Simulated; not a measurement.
**V_C-V_C (−2) in a 128-atom cell of C (Fd-3m)**

Wanted: the geometry of V_C-V_C at charge −2 in C (Fd-3m), and the states that it brings. We take a cell of 128 host atoms with 2 C taken out.

Calculated with an electronic-structure code; plane-wave PAW DFT, PBEsol; relaxation and single points of a defect supercell at fixed charge in a uniform background.

## (1) Set-up

The cell holds 126 atoms: 126 C. Its edges and angles: a = 10.052 Å, b = 10.052 Å, c = 10.052 Å, α = 60.0°, β = 60.0°, γ = 60.0°. It derives from C (space group Fd-3m). Nearest the centre at fractional (0.406, 0.531, 0.531): C54 at 1.94 Å, C53 at 1.94 Å, C84 at 1.94 Å, C83 at 1.94 Å, C77 at 1.94 Å, C60 at 1.94 Å, C76 at 2.63 Å, C55 at 2.63 Å. The cell carries charge −2.

Known beforehand: the electronic dielectric constant, 5.87, and the static one, 5.87, from a response run on this crystal (DFPT, PBEsol) at that run's own cell.

The cell's shortest repeat is 10.1 Å.

## (2) Geometry, PBEsol

Random displacements of about 0.05 Å break the site symmetry at the start, so that the relaxation can reach a distorted minimum if there is one. Forces are taken at one point at (¼, ¼, ¼). The cell holds 2 electrons more than the neutral one, with a uniform background that keeps it neutral on the whole.

qm2.relax/input.yaml

```yaml
crystal:
  lattice:
    - [0.0, 1.77688093, 1.77688093]
    - [1.77688093, 0.0, 1.77688093]
    - [1.77688093, 1.77688093, 0.0]
  atoms:
    - { symbol: C, position: [0.0, 0.0, 0.0] }
    - { symbol: C, position: [0.25, 0.25, 0.25] }
  supercell: [4, 4, 4]
  defects: [{ vacancy: 84 }, { vacancy: 53 }]
total_charge: -2
basis:
  ecutwfc: 420
  xc_grid: 2
hamiltonian:
  xc: pbesol
  pseudopotentials: { kind: paw, paw: { folder: soft_1 }, xc_functional: pbe }
kpoints:
  mp_grid: { grid: [1, 1, 1], shift: [0.25, 0.25, 0.25] }
scf:
  occupations: { method: fixed }
  max_iter: 60
output:
  forces: true
  charged_corrections:
    epsilon: 5.87
    static_epsilon: 5.87
    defect_position: [0.40625, 0.53125, 0.53125]
relax:
  f_tol: 0.02
  max_steps: 80
  random_displacement: { amplitude: 0.05, seed: 41 }
checkpoint:
  write: "../qm2.relax.run"
  compress: false
  write_wavefunctions: true
  write_every: 100000
```

On the command line:

```bash
> dft run input.yaml --threads 4 --pin off --max-ram 15073MiB --backend cpu --events-out ev --progress --plain --runs-dir out
```

Numbers of over 12 decimals in the logs are rounded to 6 here.

The program printed:

```text
[... repeated set-up lines and file paths are left out, and long positions are rounded to six places ...]
Engine: dft, aarch64-unknown-linux-gnu
Pseudopotentials: kind: paw
Pseudopotential: C, paw, valence charge 4, recommended cutoff 420 eV (normal), soft_1/C.paw
Functional definition: PBEsol
  exchange = pbesol_x
  correlation = pbesol_c
Crystal: 126 atoms, lattice volume = 718.100 Å³
Basis set: ecut = 420 eV, 14163 PW (Γ), exchange–correlation on 144×144×144 points (8 copies of the dense FFT grid, shifted against one another)
Bands: 379, of which v1, the nominal top of the filled ones, is band 253 counted from 1 (252 counted from 0)
Symmetry: 1 space group operations
k-points: 1
Non-local potential: C, projectors of the file, l = 0: 2, l = 1: 2, l = 2: 1
PAW form: soft (Blöchl's): semilocal exchange-correlation on the pseudo side does not see the compensation charge
PAW frozen core: C, regenerated for the run's functional, and the local potential with it (the file was generated under x = pbe(κ = 0.804, μ = 0.219515), c = pbe(β = 0.066725))
PAW one-centre angular grid: C, 110 points (default); XC on 64 Gauss nodes
Initial density: superposition of atomic densities (chi_scale 0.1, normalization cell)
Initial wavefunctions: pseudopotential atomic-orbital guess
Functional: x = pbesol(κ = 0.804, μ = 0.123457), c = pbesol(β = 0.046)
SCF iter   1: F=—  HF=-31066.559861 eV  |F-HF|=—  |Δ(HF+E_count)|=         —  Δρ=1.37e-1  dr2=9.55e1  ethr=3.10e-3  ⟨swp⟩=5.0  Hψ=1281  notcnv=0  defer=124
preconditioner: auto → Resta (q_TF=auto, 2.574 Å⁻¹)  ε∞=4.3  [insulator: Δε(μ)=0.485 eV  Ē_g=17.080 eV  n_scr=180 (ndim 8)  ℏωp=31.2 eV  f_vac=0.000  ε∞_Penn≈4.3]
SCF iter   2: F=—  HF=-31041.019975 eV  |F-HF|=—  |Δ(HF+E_count)|=    2.55e1  Δρ=7.46e-2  dr2=2.91e1  ethr=3.10e-3  ⟨swp⟩=2.0  Hψ=642  notcnv=0  defer=124
SCF iter   3: F=—  HF=-31032.100492 eV  |F-HF|=—  |Δ(HF+E_count)|=    8.92e0  Δρ=3.35e-2  dr2=1.75e1  ethr=3.10e-3  ⟨swp⟩=3.0  Hψ=526  notcnv=0  defer=123
SCF iter   4: F=—  HF=-31030.102082 eV  |F-HF|=—  |Δ(HF+E_count)|=    2.00e0  Δρ=8.65e-3  dr2=4.81e-1  ethr=3.10e-3  ⟨swp⟩=3.0  Hψ=395  notcnv=0  defer=119
SCF iter   5: F=—  HF=-31030.178126 eV  |F-HF|=—  |Δ(HF+E_count)|=   7.60e-2  Δρ=6.26e-3  dr2=3.88e-1  ethr=9.50e-5  ⟨swp⟩=3.0  Hψ=439  notcnv=0  defer=124
SCF iter   6: F=—  HF=-31030.179442 eV  |F-HF|=—  |Δ(HF+E_count)|=   1.32e-3  Δρ=2.69e-3  dr2=1.01e-1  ethr=7.67e-5  ⟨swp⟩=3.0  Hψ=293  notcnv=0  defer=124
SCF iter   7: F=—  HF=-31030.181019 eV  |F-HF|=—  |Δ(HF+E_count)|=   1.58e-3  Δρ=1.96e-3  dr2=6.22e-2  ethr=2.00e-5  ⟨swp⟩=3.0  Hψ=302  notcnv=0  defer=124
SCF iter   8: F=—  HF=-31030.178340 eV  |F-HF|=—  |Δ(HF+E_count)|=   2.68e-3  Δρ=1.02e-3  dr2=1.61e-2  ethr=1.23e-5  ⟨swp⟩=2.0  Hψ=265  notcnv=0  defer=120
SCF iter   9: F=—  HF=-31030.177263 eV  |F-HF|=—  |Δ(HF+E_count)|=   1.08e-3  Δρ=2.64e-4  dr2=1.07e-3  ethr=3.19e-6  ⟨swp⟩=2.0  Hψ=266  notcnv=0  defer=119
SCF iter  10: F=—  HF=-31030.176484 eV  |F-HF|=—  |Δ(HF+E_count)|=   7.79e-4  Δρ=5.50e-5  dr2=4.09e-5  ethr=2.11e-7  ⟨swp⟩=2.0  Hψ=484  notcnv=0  defer=117
SCF iter  11: F=-31030.176481 eV  HF=-31030.176482 eV  |F-HF|=1.11e-6  |Δ(HF+E_count)|=   2.17e-6  Δρ=1.04e-5  dr2=1.45e-6  ethr=1.98e-9  ⟨swp⟩=4.0  Hψ=1051  notcnv=0
SCF 1 converged in 11 iterations: F = -31030.176481 eV  dr2 = 1.45e-6
  greatest PAW one-centre occupation: 0.654 electrons in one spin orbital (limit 2), on the C atom at site 125 (counted from 0), in its partial waves of l = 0
relax step   1: F+E_penalty+E_count = -31030.17648106 eV  Δ(F+E_penalty+E_count) = +0.000e0 eV  max|allowed force component| = 3.692e0 eV/Å  Δτ_max = 0.0000 Å  (11 SCF iters, dr2 threshold 1.00e-5 eV, accepted)
[... the SCF cycles and remarks between the steps are left out from here to the last step ...]
relax step   2: F+E_penalty+E_count = -31036.13070140 eV  Δ(F+E_penalty+E_count) = -5.954e0 eV  max|allowed force component| = 1.653e0 eV/Å  Δτ_max = 0.0707 Å  (7 SCF iters, dr2 threshold 1.00e-4 eV, accepted)
relax step   3: F+E_penalty+E_count = -31037.68145189 eV  Δ(F+E_penalty+E_count) = -1.551e0 eV  max|allowed force component| = 1.908e-1 eV/Å  Δτ_max = 0.0564 Å  (7 SCF iters, dr2 threshold 1.00e-4 eV, accepted)
relax step   4: F+E_penalty+E_count = -31037.69075550 eV  Δ(F+E_penalty+E_count) = -9.304e-3 eV  max|allowed force component| = 6.843e-2 eV/Å  Δτ_max = 0.0132 Å  (6 SCF iters, dr2 threshold 2.27e-6 eV, accepted)
relax step   5: F+E_penalty+E_count = -31037.69106985 eV  Δ(F+E_penalty+E_count) = -3.144e-4 eV  max|allowed force component| = 3.399e-2 eV/Å  Δτ_max = 0.0034 Å  (6 SCF iters, accepted)
SCF iter   1: F=—  HF=-31037.692137 eV  |F-HF|=—  |Δ(HF+E_count)|=         —  Δρ=1.55e-4  dr2=9.77e-5  ethr=2.04e-7  ⟨swp⟩=4.0  Hψ=716  notcnv=0  defer=124
SCF iter   2: F=—  HF=-31037.691414 eV  |F-HF|=—  |Δ(HF+E_count)|=   7.23e-4  Δρ=8.00e-5  dr2=2.61e-5  ethr=1.93e-8  ⟨swp⟩=3.0  Hψ=566  notcnv=0  defer=118
SCF iter   3: F=—  HF=-31037.691411 eV  |F-HF|=—  |Δ(HF+E_count)|=   3.03e-6  Δρ=7.07e-5  dr2=6.91e-5  ethr=5.15e-9  ⟨swp⟩=3.0  Hψ=479  notcnv=0  defer=118  recentre
SCF iter   4: F=—  HF=-31037.691405 eV  |F-HF|=—  |Δ(HF+E_count)|=   5.44e-6  Δρ=1.82e-5  dr2=5.12e-6  ethr=5.15e-9  ⟨swp⟩=2.0  Hψ=319  notcnv=0  defer=118
SCF iter   5: F=—  HF=-31037.691405 eV  |F-HF|=—  |Δ(HF+E_count)|=   2.98e-7  Δρ=5.84e-6  dr2=2.53e-7  ethr=1.01e-9  ⟨swp⟩=2.0  Hψ=265  notcnv=0  defer=118
SCF iter   6: F=-31037.691405 eV  HF=-31037.691405 eV  |F-HF|=8.08e-10  |Δ(HF+E_count)|=   2.25e-8  Δρ=1.81e-6  dr2=1.15e-8  ethr=1.98e-11  ⟨swp⟩=4.0  Hψ=1022  notcnv=0
SCF 6 converged in 6 iterations: F = -31037.691405 eV  dr2 = 1.15e-8
relax step   6: F+E_penalty+E_count = -31037.69140498 eV  Δ(F+E_penalty+E_count) = -3.351e-4 eV  max|allowed force component| = 2.184e-3 eV/Å  Δτ_max = 0.0015 Å  (6 SCF iters, accepted)
NSCF: frozen V_eff on 1 k-points
the band table was solved once a step of the walk had ended and its energy, with any forces and stress, was formed, with the checks that follow a solve (1834 applications of the Hamiltonian). They found nothing against the state; [...]
SCF converged after 6 iterations
Free energy (F): -31037.691405 eV
Harris-Foulkes:  -31037.691405 eV  (|F-HF|=8.08e-10)
Internal energy: -31037.691405 eV  (E = F + TS)
E sigma→0 (E₀):  -31037.691405 eV
Fermi energy:    15.070421 eV
--- Per-component energies (eV) ---
  E_band       = 2131.483952
  E_kinetic    = 11385.398503
  E_local      = -7464.747524  (includes V_loc(G=0)·N_el)
  E_nonlocal   = 2903.573828
  E_hartree    = 1863.478787
  E_xc         = -5997.527960
  E_vxc        = -7431.372847  (∫ρ·V_xc dr)
  E_paw        = -12109.510562  (= ΣΔE_a)
  E_vpaw       = -988.328853  (= ΣTr[D̂ρ^β])
  E_aug_tail   = 0.002568  (compensation charges beyond the density's cutoff)
  E_ewald      = -21621.017706
  E_core_change = 2.658661  (= ΣΔE_core)
  E_smearing   = -0.000000  (= −TS)
  E_closure    = -0.000000  (closes the sum)
  E_deformation_potential = -42.935032  (in the stress; not in F)
  Σ components = -31037.691405   (vs F -31037.691405, Δ=0.00e0)
--- Forces (eV/Å), atoms counted from 1 ---
  atom   1  C     -0.00045272     0.00052895     0.00000145
  atom   2  C      0.00015203    -0.00018283     0.00021160
  [... 50 atoms left out ...]
  atom  53  C     -0.00052805    -0.00064456    -0.00025049
  atom  54  C      0.00152450    -0.00007004    -0.00075882
  [... 5 atoms left out ...]
  atom  60  C      0.00111127    -0.00041083    -0.00038337
  [... 16 atoms left out ...]
  atom  77  C     -0.00052381     0.00100042    -0.00029920
  atom  78  C     -0.00019031    -0.00063829     0.00218393
  [... 4 atoms left out ...]
  atom  83  C     -0.00090237    -0.00004314     0.00041068
  atom  84  C      0.00126281     0.00139567     0.00148727
  atom  85  C     -0.00119418    -0.00177322     0.00054597
  [... 3 atoms left out ...]
  atom  89  C     -0.00060257     0.00179773    -0.00108260
  [... 1 atom left out ...]
  atom  91  C     -0.00156213     0.00078982    -0.00160397
  [... 35 atoms left out ...]
  max |Σ_I F_I| component: 2.52e-5 eV/Å
--- Charged-cell corrections in eV (Makov–Payne, q = -2.000 e, ε = 5.870) ---
  F (periodic)     = -31037.691405  (uncorrected; the corrections below are reported, never added to it)
  E_corr1          = +1.582420  (monopole, q²α_M/2εL)
  F Makov-Payne    = -31036.108985  (F + E_corr1; no measured alignment; for a localised charge, not one spread in a band: unchecked)
  no potential alignment in this run, which stands beside a crystal: run the host's input off dft write-host-input, and read the two finished runs by dft place-levels (neither reads a slab, a wire or a sheet, whose cell leaves a vacuum)
--- Band table (eV) ---
  k-point 0: bands = ["-8.3922", "-7.5226", "-6.9947", "-6.9758", [... 371 left out ...] "23.9677", "24.0102", "24.0448", "24.1068"]
--- Relaxed structure (6 steps of the walk, 6 accepted, 0 SCFs on fresh bases) ---
  F+E_penalty+E_count = -31037.69140498 eV   max|allowed force component| = 2.184e-3 eV/Å
  atoms:
    - { symbol: C, position: [0.000972, -3.169256597169962e-5, -0.000134] }
    - { symbol: C, position: [0.063565, 0.062552, 0.062451] }
    [... 50 atoms left out ...]
    - { symbol: C, position: [0.249695, 0.496675, 0.496577] }
    - { symbol: C, position: [0.248900, 0.496148, 0.759167] }
    [... 5 atoms left out ...]
    - { symbol: C, position: [0.248897, 0.759272, 0.496050] }
    [... 16 atoms left out ...]
    - { symbol: C, position: [0.565475, 0.303264, 0.566284] }
    - { symbol: C, position: [0.500673, 0.251261, 0.748337] }
    [... 4 atoms left out ...]
    - { symbol: C, position: [0.565475, 0.566387, 0.303161] }
    - { symbol: C, position: [0.564673, 0.565854, 0.565754] }
    - { symbol: C, position: [0.500448, 0.500536, 0.747762] }
    [... 3 atoms left out ...]
    - { symbol: C, position: [0.500673, 0.748438, 0.251163] }
    [... 1 atom left out ...]
    - { symbol: C, position: [0.500445, 0.747862, 0.500438] }
    [... 35 atoms left out ...]
```

Elapsed: 83 s, on 4 threads of Arm Neoverse V2, shared host; peak memory 1.8 GiB.

Step by step:

```csv
step,energy less that of the first step (eV),largest force component (eV/Å)
1,0.0000,3.6919
2,-5.9542,1.6529
3,-7.5050,0.1908
4,-7.5143,0.0684
5,-7.5146,0.0340
6,-7.5149,0.0022
```

The atoms that moved most (Å, from the sites as typed, ahead of the random displacement, the mean shift of all atoms taken out):

| atom | dx | dy | dz | length |
| --- | --- | --- | --- | --- |
| C83 | -0.038 | -0.051 | 0.042 | 0.077 |
| C60 | 0.038 | -0.042 | 0.051 | 0.077 |
| C77 | -0.038 | 0.042 | -0.051 | 0.077 |
| C54 | 0.038 | 0.051 | -0.042 | 0.077 |
| C53 | -0.047 | -0.033 | -0.033 | 0.066 |
| C84 | 0.047 | 0.033 | 0.033 | 0.066 |
| C24 | -0.024 | 0.014 | 0.023 | 0.036 |
| C113 | 0.024 | -0.014 | -0.023 | 0.036 |

The largest force component ends at 0.0022 eV/Å, within the tolerance of 0.02 eV/Å. The energy fell by 7.51 eV, counted from the randomly displaced start.

Neighbours of the ideal centre at the end:

```
atom  distance (Å)
 C53         1.984
 C54         2.000
 C60         2.001
 C84         2.001
 C77         2.006
 C83         2.007
 C46         2.600
 C52         2.600
 C76         2.609
 C82         2.610
 C48         2.611
 C59         2.612
 C85         2.612
 C55         2.613
 C91         2.613
 C61         2.613
```

## (3) Single point

Defect states can disperse in a cell of this size, so the energy is taken again at a 2×2×2 shifted mesh, on the relaxed structure. This run also reports how far each state near the gap is spread.

The sampling is now a 2×2×2 shifted mesh.

qm2.point/input.yaml

```yaml
crystal:
  checkpoint: "../qm2.relax.run"
  host: checkpoint
total_charge: -2
basis:
  ecutwfc: 420
  xc_grid: 2
hamiltonian:
  xc: pbesol
  pseudopotentials: { kind: paw, paw: { folder: soft_1 }, xc_functional: pbe }
kpoints:
  mp_grid: { grid: [2, 2, 2], shift: [0.5, 0.5, 0.5] }
scf:
  occupations: { method: fermi_dirac, width: 0.01 }
  max_iter: 60
output:
  forces: true
  eigenvalues: true
  charged_corrections:
    epsilon: 5.87
    static_epsilon: 5.87
    defect_position: [0.40625, 0.53125, 0.53125]
  eigenstates: { localisation: true }
  populations: true
checkpoint:
  read: "../qm2.relax.run"
  write: "../qm2.point.run"
  compress: false
  write_wavefunctions: false
  write_every: 100000
```

The program printed:

```text
[...]
Warning: the atoms were moved onto the symmetric positions of the space group found under crystal.symmetry.tolerance 1.0e-5 (fractional; [...]
Warning: checkpoint.read: the run can stay near the saved state's solution: 76 site(s) moved relative to the saved geometry (max |Δs| = 4.278e-6 fractional); [...]
crystal.checkpoint: the structure is that of <dir>, a `relax` run, at its step 6: its result, under pbesol at a charge of -2 e; 126 atoms read, 0 with a starting moment; crystal.structure_sha256 for this input is
[...]
Crystal: 126 atoms, lattice volume = 718.100 Å³
Basis set: ecut = 420 eV, 14163 PW (Γ), exchange–correlation on 144×144×144 points (8 copies of the dense FFT grid, shifted against one another)
Bands: 379, of which v1, the nominal top of the filled ones, is band 253 counted from 1 (252 counted from 0)
Symmetry: 4 space group operations
[...]
k-points: 3 of 8
[...]
iter 1 solved again at ethr=7.30e-6 eV; its pass at ethr=3.10e-3 eV (dr2=3.69e-2 eV) is discarded
[...]
SCF iter   6: F=-31041.161093 eV  HF=-31041.161093 eV  |F-HF|=2.11e-9  |Δ(HF+E_count)|=   6.85e-9  Δρ=5.82e-7  dr2=3.65e-9  ethr=1.98e-11  ⟨swp⟩=13.0  Hψ=6342  notcnv=0
SCF 1 converged in 6 iterations: F = -31041.161093 eV  dr2 = 3.65e-9
[...]
SCF converged after 6 iterations
Free energy (F): -31041.161093 eV
[...]
Internal energy: -31041.159931 eV  (E = F + TS)
E sigma→0 (E₀):  -31041.160512 eV
Entropy (-TS):   -0.001162 eV (-0.009 meV/atom)
Fermi energy:    15.466899 eV
[...]
--- Forces (eV/Å), atoms counted from 1 ---
  atom   1  C      0.02109767     0.03508014     0.03508014
  atom   2  C     -0.01981871    -0.02346252    -0.02346252
  [... 43 atoms left out ...]
  atom  46  C      0.00277039     0.00121244    -0.00999704
  [... 5 atoms left out ...]
  atom  52  C      0.00277039    -0.00999704     0.00121244
  atom  53  C      0.03663684     0.07785058     0.07785058
  atom  54  C     -0.28970994     0.06023428     0.37708315
  [... 5 atoms left out ...]
  atom  60  C     -0.28970994     0.37708315     0.06023428
  [... 15 atoms left out ...]
  atom  76  C      0.10749624     0.04697918     0.11788574
  atom  77  C      0.28970994    -0.37708315    -0.06023428
  [... 4 atoms left out ...]
  atom  82  C      0.10749624     0.11788574     0.04697918
  atom  83  C      0.28970994    -0.06023428    -0.37708315
  atom  84  C     -0.03663684    -0.07785058    -0.07785058
  [... 42 atoms left out ...]
  max |Σ_I F_I| component: 8.15e-17 eV/Å
--- Charged-cell corrections in eV (Makov–Payne, q = -2.000 e, ε = 5.870) ---
[...]
E_corr1          = +1.582420  (monopole, q²α_M/2εL)
[...]
--- Band table (eV) ---
[...]
[... further k-points left out ...]
--- Löwdin populations: 126 sites ---
  site symbol       q [e]
     0      C      3.9973
     1      C      3.9972
  [... 43 atoms left out ...]
    45      C      3.9805
  [... 5 atoms left out ...]
    51      C      3.9805
    52      C      4.1234
    53      C      4.1317
  [... 5 atoms left out ...]
    59      C      4.1317
  [... 15 atoms left out ...]
    75      C      3.9804
    76      C      4.1317
  [... 4 atoms left out ...]
    81      C      3.9804
    82      C      4.1317
    83      C      4.1234
  [... 42 atoms left out ...]
  spilling = 0.003586 (of n_electrons = 506.000000)
```

Elapsed: 41 s, on 4 threads; peak memory 4 GiB; 2.7 min of CPU time.

The column dr2 measures how far the density is from self-consistency, as an energy; F and HF (Harris–Foulkes) agree once it is small.

Under PBEsol at a 2×2×2 shifted mesh the largest force component on this structure is 0.38 eV/Å, so it isn't at rest in these settings.

States next to the filling edge at the first k-point, on the run's own zero (eigenstates.tsv). The participation number counts the atoms that a state is spread over, of 126; bands count from 0.

| spin | band | energy (eV) | occupation | participation | largest share on | share |
| --- | --- | --- | --- | --- | --- | --- |
| both | 247 | 12.186 | 2.00 | 114.1 | C53 | 0.02 |
| both | 248 | 12.664 | 2.00 | 117.1 | C44 | 0.01 |
| both | 249 | 12.904 | 2.00 | 20.3 | C54 | 0.09 |
| both | 250 | 12.927 | 2.00 | 87.8 | C53 | 0.03 |
| both | 251 | 14.971 | 2.00 | 10.5 | C53 | 0.20 |
| both | 252 | 15.079 | 2.00 | 10.9 | C54 | 0.15 |
| both | 253 | 15.718 | 0.00 | 10.3 | C53 | 0.20 |
| both | 254 | 16.023 | 0.00 | 9.9 | C54 | 0.16 |
| both | 255 | 17.733 | 0.00 | 115.5 | C12 | 0.01 |
| both | 256 | 17.752 | 0.00 | 110.8 | C14 | 0.01 |
| both | 257 | 17.762 | 0.00 | 115.7 | C43 | 0.01 |

Under PBEsol at the first k-point of a 2×2×2 shifted mesh, the highest filled state is spread over 11 of 126 atoms, and the lowest empty one, 0.64 eV above it, is spread over 10 of 126 atoms.

Löwdin populations of the atoms near the centre, and their excess over far atoms of the same element, which can also hold differences between inequivalent host sites (the log counts sites from 0):

```
atom  distance from the centre (Å)  electrons  excess
 C53                          1.98      4.123   0.126
 C54                          2.00      4.132   0.134
 C60                          2.00      4.132   0.134
 C84                          2.00      4.123   0.126
 C77                          2.01      4.132   0.134
 C83                          2.01      4.132   0.134
 C46                          2.60      3.980  -0.017
 C52                          2.60      3.980  -0.017
```

From the caveats of place-levels on the PBEsol run of this state at a 2×2×2 shifted mesh, each cut to its opening words:

- charge −2: it parts from the run at its places by a charge that spreads by about 1.5 Å along one vector (1.4 Å or more is wide), by its potential at epsilon 5.87, taken [...]

## (4) Results

```yaml
charge: −2
total_moment: none, the run has no spin polarisation
energy_gained_in_the_first_finished_relaxation_of_this_state_as_set_up: 7.51 eV, from the randomly displaced start
largest_displacement_from_the_ideal_sites: 0.08 Å
atoms_nearest_to_the_centre: C 1.98, C 2.00, C 2.00, C 2.00, C 2.01, C 2.01 Å
highest_filled_state_at_the_first_k_point: spread over 11 of 126 atoms
lowest_empty_state_at_the_first_k_point: 0.64 eV above it, spread over 10 of 126 atoms
```

In words: At charge −2 the cell relaxes by 7.51 eV from its start (a figure that depends in part on that start) in its first finished relaxation; after the last one (PBEsol) atoms stand up to 0.08 Å from the ideal sites; at the first k-point the highest filled state is spread over 11 of 126 atoms and the lowest empty one lies 0.64 eV above it. place-levels (PBEsol) holds charge −2 at 0 μB (lowest) and 2 μB (0.11 eV over the lowest), and puts (−1/−2) at 2.98 eV above the valence top, with a gap of 4.02 eV. The energy fell by 7.515 eV from the randomly displaced start; against the sites as typed, C83 ends farthest off, by 0.08 Å, once the mean shift is taken out. Against a neutral run at the same places, place-levels reads the difference in charge as wide (1.47 Å where it is widest against the cell, wide from 1.42 Å); the carrier so read can be that of either run. Keep in mind: PBEsol makes the gap too small and tends to spread out bound carriers; force components of up to 0.38 eV/Å remain in a run at the final settings.

[Logs are printed without paths, hosts, clocks, repeated set-up lines and the standing remarks that a program may print on its own settings, such as how far it seeks lower states.]

[Hosts, paths, dates, database ids (printed as entryN), source tags and the programs' standing remarks are cut or masked in the printed files.]

[A defect's name tells the site on which it was built; relaxed atoms can leave that site.]

[For some hosts the program warned that the k-mesh of the response run may be too coarse for force constants and the static dielectric constant; such warnings are not shown here.]
